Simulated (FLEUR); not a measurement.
# Magnetic state of Mn3Si from several starts, part 2 of 2

Aim: find out whether Mn3Si carries moments, and which collinear order costs least.

FLEUR MaX-R8.1; PBE; all-electron FLAPW, Dirac cores, scalar-relativistic bands.

So far, largest spin moment in the muffin-tin sphere (μB): step 2 (order 1, typed as ferro +++) 2.62; step 4 (start 3: antiferro q=(0,0,1/2) +-+-+-) 2.34.

## Step 6: Order 5, typed as antiferro q=(0,0,1/2) +--+-+

This order needs a doubled cell of 8 atoms. The mesh is halved along the doubled vector, so that both cells sample the same points.

Contents of inp.xml:

```
<?xml version="1.0" encoding="UTF-8" standalone="no"?>
<fleurInput fleurInputVersion="0.39">
   <comment>
      Mn3Si
   </comment>
   <calculationSetup>
      <cutoffs Kmax="3.6" Gmax="10.8" GmaxXC="10.8" numbands="0"/>
      <scfLoop itmax="90" minDistance="0.00002" maxIterBroyd="15" imix="Anderson" alpha="0.05" precondParam="0.0" spinf="2.0" sdNocoIR="T"/>
      <coreElectrons ctail="T" frcor="F" kcrel="0" coretail_lmax="0"/>
      <xcFunctional name="pbe" relativisticCorrections="F"/>
      <magnetism jspins="2"/>
      <soc l_soc="F" theta="0.0" phi="0.0" spav="F"/>
      <expertModes spex="0" secvar="F"/>
      <geometryOptimization l_f="F" forcealpha="1.0" forcemix="BFGS" epsdisp="0.00001" epsforce="0.00001"/>
      <ldaU l_linMix="F" mixParam="0.05" spinf="1.0"/>
   </calculationSetup>
   <cell>
      <bzIntegration valenceElectrons="98.0" mode="hist" fermiSmearingEnergy="0.00367493">
         <kPointListSelection listName="default-1"/>
         <xi:include xmlns:xi="http://www.w3.org/2001/XInclude" href="kpts.xml"> </xi:include>
      </bzIntegration>
      <xi:include xmlns:xi="http://www.w3.org/2001/XInclude" href="sym.xml"> </xi:include>
      <bulkLattice scale="1.0">
         <bravaisMatrix>
            <row-1>    0.0000000000000000     5.4065064424806000     5.4065064424806000</row-1>
            <row-2>    5.4065064424806000     0.0000000000000000     5.4065064424806000</row-2>
            <row-3>   10.8130128849611999    10.8130128849611999     0.0000000000000000</row-3>
         </bravaisMatrix>
      </bulkLattice>
   </cell>
   <atomSpecies>
      <species name="Manganese 3.500" element="Mn" atomicNumber="25">
         <mtSphere radius="2.28" gridPoints="753" logIncrement="0.016"/>
         <atomicCutoffs lmax="8" lnonsphr="6"/>
         <electronConfig flipSpins="F">
            <coreConfig>(1s1/2) (2s1/2) (2p1/2) (2p3/2)</coreConfig>
            <valenceConfig>(3s1/2) (3p1/2) (3p3/2) (4s1/2) (3d3/2) (3d5/2)</valenceConfig>
            <stateOccupation state="(3d3/2)" spinUp="1.25" spinDown="0.75"/>
            <stateOccupation state="(3d5/2)" spinUp="3.0" spinDown="0.0"/>
         </electronConfig>
         <energyParameters s="4" p="4" d="3" f="4"/>
         <lo type="SCLO" l="0" n="3" eDeriv="0"/>
         <lo type="SCLO" l="1" n="3" eDeriv="0"/>
      </species>
      <species name="Manganese -3.500" element="Mn" atomicNumber="25">
         <mtSphere radius="2.28" gridPoints="753" logIncrement="0.016"/>
         <atomicCutoffs lmax="8" lnonsphr="6"/>
         <electronConfig flipSpins="F">
            <coreConfig>(1s1/2) (2s1/2) (2p1/2) (2p3/2)</coreConfig>
            <valenceConfig>(3s1/2) (3p1/2) (3p3/2) (4s1/2) (3d3/2) (3d5/2)</valenceConfig>
            <stateOccupation state="(3d3/2)" spinUp="0.75" spinDown="1.25"/>
            <stateOccupation state="(3d5/2)" spinUp="0.0" spinDown="3.0"/>
         </electronConfig>
         <energyParameters s="4" p="4" d="3" f="4"/>
         <lo type="SCLO" l="0" n="3" eDeriv="0"/>
         <lo type="SCLO" l="1" n="3" eDeriv="0"/>
      </species>
      <species name="Silicon (Si)" element="Si" atomicNumber="14">
         <mtSphere radius="2.28" gridPoints="753" logIncrement="0.015"/>
         <atomicCutoffs lmax="8" lnonsphr="6"/>
         <electronConfig flipSpins="F">
            <coreConfig>(1s1/2) (2s1/2) (2p1/2) (2p3/2)</coreConfig>
            <valenceConfig>(3s1/2) (3p1/2) (3p3/2)</valenceConfig>
            <stateOccupation state="(3p1/2)" spinUp="0.333333" spinDown="0.333333"/>
            <stateOccupation state="(3p3/2)" spinUp="0.666667" spinDown="0.666667"/>
         </electronConfig>
         <energyParameters s="3" p="3" d="3" f="4"/>
      </species>
   </atomSpecies>
   <atomGroups>
      <atomGroup species="Manganese 3.500">
         <relPos label="                   1">1.000/2.000 1.000/2.000 .0000000000</relPos>
         <force calculate="T" relaxXYZ="TTT"/>
      </atomGroup>
      <atomGroup species="Manganese -3.500">
         <relPos label="                   2">1.000/2.000 1.000/2.000 1.000/2.000</relPos>
         <force calculate="T" relaxXYZ="TTT"/>
      </atomGroup>
      <atomGroup species="Manganese -3.500">
         <relPos label="                   3">1.000/4.000 1.000/4.000 -1.000/8.000</relPos>
         <relPos label="                   5">-1.000/4.000 -1.000/4.000 1.000/8.000</relPos>
         <force calculate="T" relaxXYZ="TTT"/>
      </atomGroup>
      <atomGroup species="Manganese 3.500">
         <relPos label="                   4">1.000/4.000 1.000/4.000 3.000/8.000</relPos>
         <relPos label="                   6">-1.000/4.000 -1.000/4.000 -3.000/8.000</relPos>
         <force calculate="T" relaxXYZ="TTT"/>
      </atomGroup>
      <atomGroup species="Silicon (Si)">
         <relPos label="                   7">.0000000000 .0000000000 -1.000/4.000</relPos>
         <relPos label="                   8">.0000000000 .0000000000 1.000/4.000</relPos>
         <force calculate="T" relaxXYZ="TTT"/>
      </atomGroup>
   </atomGroups>
   <output dos="F" band="F" slice="F">
      <bandDOS minEnergy="-.5*Htr" maxEnergy="0.5*Htr" sigma="0.015" storeEVData="T"/>
      <plotting iplot="0" polar="F">
         <plot TwoD="T" vec1="  1.0  0.0  0.0" vec2="  0.0  1.0  0.0" vec3="  0.0  0.0  1.0" zero="  0.0  0.0  0.0" file="plot"/>
      </plotting>
      <moessbauerParams electricFieldGradient="F" isomerShift="F" coreHyperfine="F" valenceHyperfine="F"/>
   </output>
</fleurInput>
```

Contents of crystal.txt:

```
Mn3Si
&input film=F cartesian=F /
0.00000000000  2.86100000000  2.86100000000
2.86100000000  0.00000000000  2.86100000000
5.72200000000  5.72200000000  0.00000000000
1.8897261246
1.0 1.0 1.0

8
25 0.50000000000  0.50000000000  0.25000000000 : 3.500
25 0.50000000000  0.50000000000  0.75000000000 : -3.500
25 0.25000000000  0.25000000000  0.12500000000 : -3.500
25 0.25000000000  0.25000000000  0.62500000000 : 3.500
25 0.75000000000  0.75000000000  0.37500000000 : -3.500
25 0.75000000000  0.75000000000  0.87500000000 : 3.500
14 0.00000000000  0.00000000000  0.00000000000
14 0.00000000000  0.00000000000  0.50000000000

&kpt div1=10 div2=10 div3=5 gamma=T /
```

Command:

```bash
$ OMP_NUM_THREADS=1 inpgen -f crystal.txt > inpgen.log  # inp.xml is then edited as shown
$ OMP_NUM_THREADS=1 mpirun -n 4 fleur_MPI > fleur.log
```

Elapsed: 13 min, on 4 MPI ranks of Arm Neoverse V1, shared host; peak memory 0.55 GiB.

Read from the output:

* free energy: -204958.7546 eV
* program's band gap on this mesh (in a metal only a level spacing): 1.08e-6 eV
* magnetization: 0 μB
* final state: antiferromagnetic
* largest moment: 2.338 μB

It lies 9.43 meV a seeded atom over the first start, and its largest moment is 2.34 μB against 2.62 μB.

## Step 7: Start 6: antiferro q=(0,1/2,1/2) +-+-+-

The cell is doubled to 8 atoms to hold this order. The mesh is halved along the doubled vector, so that both cells sample the same points. The k list default-1 (kpts.xml, not shown) is a Γ-centred 10×5×10 mesh.

Changes to inp.xml since step 6:

```diff
@@ -25,4 +25,4 @@
             <row-1>    0.0000000000000000     5.4065064424806000     5.4065064424806000</row-1>
-            <row-2>    5.4065064424806000     0.0000000000000000     5.4065064424806000</row-2>
-            <row-3>   10.8130128849611999    10.8130128849611999     0.0000000000000000</row-3>
+            <row-2>   10.8130128849611999     0.0000000000000000    10.8130128849611999</row-2>
+            <row-3>   10.8130128849611999     5.4065064424806000     5.4065064424806000</row-3>
          </bravaisMatrix>
@@ -71,3 +71,3 @@
       <atomGroup species="Manganese 3.500">
-         <relPos label="                   1">1.000/2.000 1.000/2.000 .0000000000</relPos>
+         <relPos label="                   1">1.000/2.000 .0000000000 1.000/2.000</relPos>
          <force calculate="T" relaxXYZ="TTT"/>
@@ -78,10 +78,10 @@
       </atomGroup>
-      <atomGroup species="Manganese -3.500">
-         <relPos label="                   3">1.000/4.000 1.000/4.000 -1.000/8.000</relPos>
-         <relPos label="                   5">-1.000/4.000 -1.000/4.000 1.000/8.000</relPos>
+      <atomGroup species="Manganese 3.500">
+         <relPos label="                   3">1.000/4.000 .0000000000 1.000/4.000</relPos>
+         <relPos label="                   5">-1.000/4.000 .0000000000 -1.000/4.000</relPos>
          <force calculate="T" relaxXYZ="TTT"/>
       </atomGroup>
-      <atomGroup species="Manganese 3.500">
-         <relPos label="                   4">1.000/4.000 1.000/4.000 3.000/8.000</relPos>
-         <relPos label="                   6">-1.000/4.000 -1.000/4.000 -3.000/8.000</relPos>
+      <atomGroup species="Manganese -3.500">
+         <relPos label="                   4">1.000/4.000 1.000/2.000 1.000/4.000</relPos>
+         <relPos label="                   6">-1.000/4.000 1.000/2.000 -1.000/4.000</relPos>
          <force calculate="T" relaxXYZ="TTT"/>
@@ -89,4 +89,7 @@
       <atomGroup species="Silicon (Si)">
-         <relPos label="                   7">.0000000000 .0000000000 -1.000/4.000</relPos>
-         <relPos label="                   8">.0000000000 .0000000000 1.000/4.000</relPos>
+         <relPos label="                   7">.0000000000 .0000000000 .0000000000</relPos>
+         <force calculate="T" relaxXYZ="TTT"/>
+      </atomGroup>
+      <atomGroup species="Silicon (Si)">
+         <relPos label="                   8">.0000000000 1.000/2.000 .0000000000</relPos>
          <force calculate="T" relaxXYZ="TTT"/>
```

Contents of crystal.txt:

```
Mn3Si
&input film=F cartesian=F /
0.00000000000  2.86100000000  2.86100000000
5.72200000000  0.00000000000  5.72200000000
5.72200000000  2.86100000000  2.86100000000
1.8897261246
1.0 1.0 1.0

8
25 0.50000000000  0.00000000000  0.50000000000 : 3.500
25 0.50000000000  0.50000000000  0.50000000000 : -3.500
25 0.25000000000  0.00000000000  0.25000000000 : 3.500
25 0.25000000000  0.50000000000  0.25000000000 : -3.500
25 0.75000000000  0.00000000000  0.75000000000 : 3.500
25 0.75000000000  0.50000000000  0.75000000000 : -3.500
14 0.00000000000  0.00000000000  0.00000000000
14 0.00000000000  0.50000000000  0.00000000000

&kpt div1=10 div2=5 div3=10 gamma=T /
```

It took 43 min on 4 MPI ranks; peak memory 0.89 GiB; 2.9 h of CPU time.

This step gave:

```yaml
free_energy: -204958.6996 eV
program_s_band_gap_on_this_mesh_in_a_metal_only_a_level_spacing: 4.27e-8 eV
magnetization: 0 μB
final_state: antiferromagnetic
largest_moment: 2.228 μB
```

The typed pattern was not kept: a seeded moment turned or collapsed.

It lies 18.6 meV a seeded atom over the first start, and its largest moment is 2.23 μB against 2.62 μB.

## Step 8: The states side by side

Free energies are divided by the number of seeded atoms, so that cells of unlike size compare. Wavevectors q in the names are fractions of the primitive cell's reciprocal vectors.

Orders:

```tsv
start	final state	typed order kept	energy over the lowest (meV a seeded atom)	largest sphere moment (μB)	net moment (μB a primitive cell)	mesh matched	CPU time (s)
ferro +++	ferrimagnetic	no	0	2.623	1.029	yes	284.9
antiferro q=(0,0,1/2) +-+-+-	antiferromagnetic	no	9.427	2.338	0	yes	4746
antiferro q=(0,0,1/2) +--+-+	antiferromagnetic	yes	9.427	2.338	0	yes	3142
antiferro q=(0,1/2,1/2) +-+-+-	antiferromagnetic	no	18.59	2.228	0	yes	10386
```

## Step 9: Spin–orbit coupling, moments along [001]

Spin–orbit coupling ties the spins to the lattice and lets orbital moments form.

A new self-consistent run of the start ferro +++, with the moments along z. The k list default-1 (kpts.xml, not shown) is a Γ-centred 10×10×10 mesh.

Contents of inp.xml:

```
<?xml version="1.0" encoding="UTF-8" standalone="no"?>
<fleurInput fleurInputVersion="0.39">
   <comment>
      Mn3Si
   </comment>
   <calculationSetup>
      <cutoffs Kmax="3.6" Gmax="10.8" GmaxXC="10.8" numbands="129"/>
      <scfLoop itmax="90" minDistance="0.00002" maxIterBroyd="15" imix="Anderson" alpha="0.05" precondParam="0.0" spinf="2.0" sdNocoIR="T"/>
      <coreElectrons ctail="T" frcor="F" kcrel="0" coretail_lmax="0"/>
      <xcFunctional name="pbe" relativisticCorrections="F"/>
      <magnetism jspins="2"/>
      <soc l_soc="T" theta="0.0" phi="0.0" spav="F"/>
      <expertModes spex="0" secvar="F"/>
      <geometryOptimization l_f="F" forcealpha="1.0" forcemix="BFGS" epsdisp="0.00001" epsforce="0.00001"/>
      <ldaU l_linMix="F" mixParam="0.05" spinf="1.0"/>
   </calculationSetup>
   <cell>
      <bzIntegration valenceElectrons="49.0" mode="hist" fermiSmearingEnergy="0.00367493">
         <kPointListSelection listName="default-1"/>
         <xi:include xmlns:xi="http://www.w3.org/2001/XInclude" href="kpts.xml"> </xi:include>
      </bzIntegration>
      <xi:include xmlns:xi="http://www.w3.org/2001/XInclude" href="sym.xml"> </xi:include>
      <bulkLattice scale="1.0">
         <bravaisMatrix>
            <row-1>    0.0000000000000000     5.4065064424806000     5.4065064424806000</row-1>
            <row-2>    5.4065064424806000     0.0000000000000000     5.4065064424806000</row-2>
            <row-3>    5.4065064424806000     5.4065064424806000     0.0000000000000000</row-3>
         </bravaisMatrix>
      </bulkLattice>
   </cell>
   <atomSpecies>
      <species name="Manganese 3.500" element="Mn" atomicNumber="25">
         <mtSphere radius="2.28" gridPoints="753" logIncrement="0.016"/>
         <atomicCutoffs lmax="8" lnonsphr="6"/>
         <electronConfig flipSpins="F">
            <coreConfig>(1s1/2) (2s1/2) (2p1/2) (2p3/2)</coreConfig>
            <valenceConfig>(3s1/2) (3p1/2) (3p3/2) (4s1/2) (3d3/2) (3d5/2)</valenceConfig>
            <stateOccupation state="(3d3/2)" spinUp="1.25" spinDown="0.75"/>
            <stateOccupation state="(3d5/2)" spinUp="3.0" spinDown="0.0"/>
         </electronConfig>
         <energyParameters s="4" p="4" d="3" f="4"/>
         <lo type="SCLO" l="0" n="3" eDeriv="0"/>
         <lo type="SCLO" l="1" n="3" eDeriv="0"/>
      </species>
      <species name="Silicon (Si)" element="Si" atomicNumber="14">
         <mtSphere radius="2.28" gridPoints="753" logIncrement="0.015"/>
         <atomicCutoffs lmax="8" lnonsphr="6"/>
         <electronConfig flipSpins="F">
            <coreConfig>(1s1/2) (2s1/2) (2p1/2) (2p3/2)</coreConfig>
            <valenceConfig>(3s1/2) (3p1/2) (3p3/2)</valenceConfig>
            <stateOccupation state="(3p1/2)" spinUp="0.333333" spinDown="0.333333"/>
            <stateOccupation state="(3p3/2)" spinUp="0.666667" spinDown="0.666667"/>
         </electronConfig>
         <energyParameters s="3" p="3" d="3" f="4"/>
      </species>
   </atomSpecies>
   <atomGroups>
      <atomGroup species="Manganese 3.500">
         <relPos label="                   1">1.000/2.000 1.000/2.000 1.000/2.000</relPos>
         <force calculate="T" relaxXYZ="TTT"/>
      </atomGroup>
      <atomGroup species="Manganese 3.500">
         <relPos label="                   2">1.000/4.000 1.000/4.000 1.000/4.000</relPos>
         <relPos label="                   3">-1.000/4.000 -1.000/4.000 -1.000/4.000</relPos>
         <force calculate="T" relaxXYZ="TTT"/>
      </atomGroup>
      <atomGroup species="Silicon (Si)">
         <relPos label="                   4">.0000000000 .0000000000 .0000000000</relPos>
         <force calculate="T" relaxXYZ="TTT"/>
      </atomGroup>
   </atomGroups>
   <output dos="F" band="F" slice="F">
      <bandDOS minEnergy="-.5*Htr" maxEnergy="0.5*Htr" sigma="0.015" storeEVData="T"/>
      <plotting iplot="0" polar="F">
         <plot TwoD="T" vec1="  1.0  0.0  0.0" vec2="  0.0  1.0  0.0" vec3="  0.0  0.0  1.0" zero="  0.0  0.0  0.0" file="plot"/>
      </plotting>
      <moessbauerParams electricFieldGradient="F" isomerShift="F" coreHyperfine="F" valenceHyperfine="F"/>
   </output>
</fleurInput>
```

Contents of crystal.txt:

```
Mn3Si
&input film=F cartesian=F /
0.00000000000  2.86100000000  2.86100000000
2.86100000000  0.00000000000  2.86100000000
2.86100000000  2.86100000000  0.00000000000
1.8897261246
1.0 1.0 1.0

4
25 0.50000000000  0.50000000000  0.50000000000 : 3.500
25 0.25000000000  0.25000000000  0.25000000000 : 3.500
25 0.75000000000  0.75000000000  0.75000000000 : 3.500
14 0.00000000000  0.00000000000  0.00000000000

&soc 0.0000000 0.0000000 /
&kpt div1=10 div2=10 div3=10 gamma=T /
```

It took 16 min on 4 MPI ranks; peak memory 0.61 GiB.

Spin moment in the muffin-tin sphere by atom:

```tsv
atom	spin moment in the muffin-tin sphere (μB)
Mn1	2.62
Mn2	-0.83
Mn3	-0.83
Si4	0.04
```

This step gave:

```yaml
free_energy: -102479.4431 eV
program_s_band_gap_on_this_mesh_in_a_metal_only_a_level_spacing: 0.003668 eV
magnetization: 1.029 μB
final_state: ferrimagnetic
orbital_moment_along_the_spin: 0.00504 μB
```

The typed pattern was not kept: a seeded moment turned or collapsed.

Orbital moment in the sphere, along the spin axis by atom:

```tsv
atom	orbital moment in the sphere, along the spin axis (μB)
Mn1	0.0050
Mn2	-0.0174
Mn3	-0.0174
Si4	0.0008
```

## Step 10: What came out

| Quantity | Value |
| --- | --- |
| lowest state found | ferrimagnetic (typed ferro +++) |
| largest site spin moment | 2.62 μB |
| next finished state | antiferromagnetic, 9.43 meV a seeded atom higher |
| orbital moment on the atom of largest spin, along its spin (spin–orbit run) | 0.00504 μB |

What this shows: The lowest state found is ferrimagnetic, reached from the start ferro +++, with moments up to 2.62 μB. The next finished state costs 9.4 meV a seeded atom. 2 starts gave no converged result and are missing from the ranking; where cut off, the energy had nearly settled 9.4 meV a seeded atom or more over the lowest. 3 starts left the typed pattern (a sign turned, or a seeded moment died or shrank under 0.15 μB), so such an energy belongs to the state reached, not the one typed. On the atom of largest spin the orbital moment is almost quenched. Only 6 starts were tried; other patterns of signs, canted and longer-period orders were not.

[Logs and program files are shortened in this print: banners, set-up blocks, solver, clock and traceback lines can be left out without a mark of their own.]

[Logs are printed without paths, hosts, clocks, repeated set-up lines and the standing remarks that a program may print on its own settings, such as how far it seeks lower states.]

[Hosts, paths, dates, database ids (printed as entryN), source tags and the programs' standing remarks are cut or masked in the printed files.]

[Where a cell is said to come from a database of computed structures, the database is the Materials Project.]
